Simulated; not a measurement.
# Calculated records

```yaml
crystal:
  lattice:
    - [6.5436825, -2.438314, 0.0]
    - [6.5436825, 2.438314, 0.0]
    - [-4.4475199, 0.0, 12.994201]
  atoms:
    - { symbol: Sn, position: [0.58556722, 0.64613507, 0.1857704] }
    - { symbol: Sn, position: [0.35386493, 0.41443278, 0.3142296] }
    - { symbol: Sn, position: [0.41443278, 0.35386493, 0.8142296] }
    - { symbol: Sn, position: [0.64613507, 0.58556722, 0.6857704] }
    - { symbol: Sn, position: [0.86904833, 0.87397553, 0.05768124] }
    - { symbol: Sn, position: [0.12602447, 0.13095167, 0.44231876] }
    - { symbol: Sn, position: [0.13095167, 0.12602447, 0.94231876] }
    - { symbol: Sn, position: [0.87397553, 0.86904833, 0.55768124] }
    - { symbol: F, position: [0.79655523, 0.13948304, 0.41716628] }
    - { symbol: F, position: [0.86051696, 0.20344477, 0.08283372] }
    - { symbol: F, position: [0.20344477, 0.86051696, 0.58283372] }
    - { symbol: F, position: [0.13948304, 0.79655523, 0.91716628] }
    - { symbol: F, position: [0.51770624, 0.83575409, 0.04214503] }
    - { symbol: F, position: [0.16424591, 0.48229376, 0.45785497] }
    - { symbol: F, position: [0.48229376, 0.16424591, 0.95785497] }
    - { symbol: F, position: [0.83575409, 0.51770624, 0.54214503] }
    - { symbol: F, position: [0.02380289, 0.49077652, 0.80613445] }
    - { symbol: F, position: [0.50922348, 0.97619711, 0.69386555] }
    - { symbol: F, position: [0.97619711, 0.50922348, 0.19386555] }
    - { symbol: F, position: [0.49077652, 0.02380289, 0.30613445] }
    - { symbol: F, position: [0.16746404, 0.60236858, 0.67969031] }
    - { symbol: F, position: [0.39763142, 0.83253596, 0.82030969] }
    - { symbol: F, position: [0.83253596, 0.39763142, 0.32030969] }
    - { symbol: F, position: [0.60236858, 0.16746404, 0.17969031] }
basis:
  ecutwfc: 420
  xc_grid: 2
hamiltonian:
  xc: pbesol
  pseudopotentials: { kind: paw, paw: { folder: soft_1 }, xc_functional: pbe }
kpoints:
  mp_grid: { grid: [6, 6, 2] }
scf:
  occupations: { method: fermi_dirac, width: 0.01 }
  max_iter: 150
output:
  forces: true
  stress: true
relax:
  f_tol: 0.01
  max_steps: 60
  cell: {}
checkpoint:
  write: "../pbesol.run"
  compress: false
  write_wavefunctions: false
  write_every: 100000
# title: The energy per atom of SnF2 (C2/c)
# method: plane-wave PAW DFT, PBEsol; relaxation of a reference phase for chemical potentials; PAW set soft_1
# program: unnamed code
# settings: cutoff 420 eV, 6×6×2 k-mesh, smearing width 0.01 eV, PAW set soft 1
# cost: 1 run, 2.6 min in all on 4 threads of Intel Xeon Platinum 8375C at 2.90GHz (Ice Lake), shared host (the runs of this entry)
# formation energy from Sn (alpha-Sn (diamond)) and F (F2 molecule): -2.247 eV/atom
# volume per atom, start and end: 17.28 and 17.45 Å³
# cell vectors at the end, lengths: 6.877, 6.877, 13.852 Å
```

Wall times in the study that this comes from, which may hold more runs than are used here (PBEsol, 2 atoms, cutoff 420 eV), all on 2 threads of Arm Neoverse V2, shared host:

| run | formula | k-mesh | wall time |
| --- | --- | --- | --- |
| cell relaxation | Sn | 10×10×10 | 6.6 s |
| relaxation of atoms | F | 1×1×1 | 12 s |

[Logs are printed without paths, hosts, clocks, repeated set-up lines and the standing remarks that a program may print on its own settings, such as how far it seeks lower states.]

[Hosts, paths, dates, database ids (printed as entryN), source tags and the programs' standing remarks are cut or masked in the printed files.]
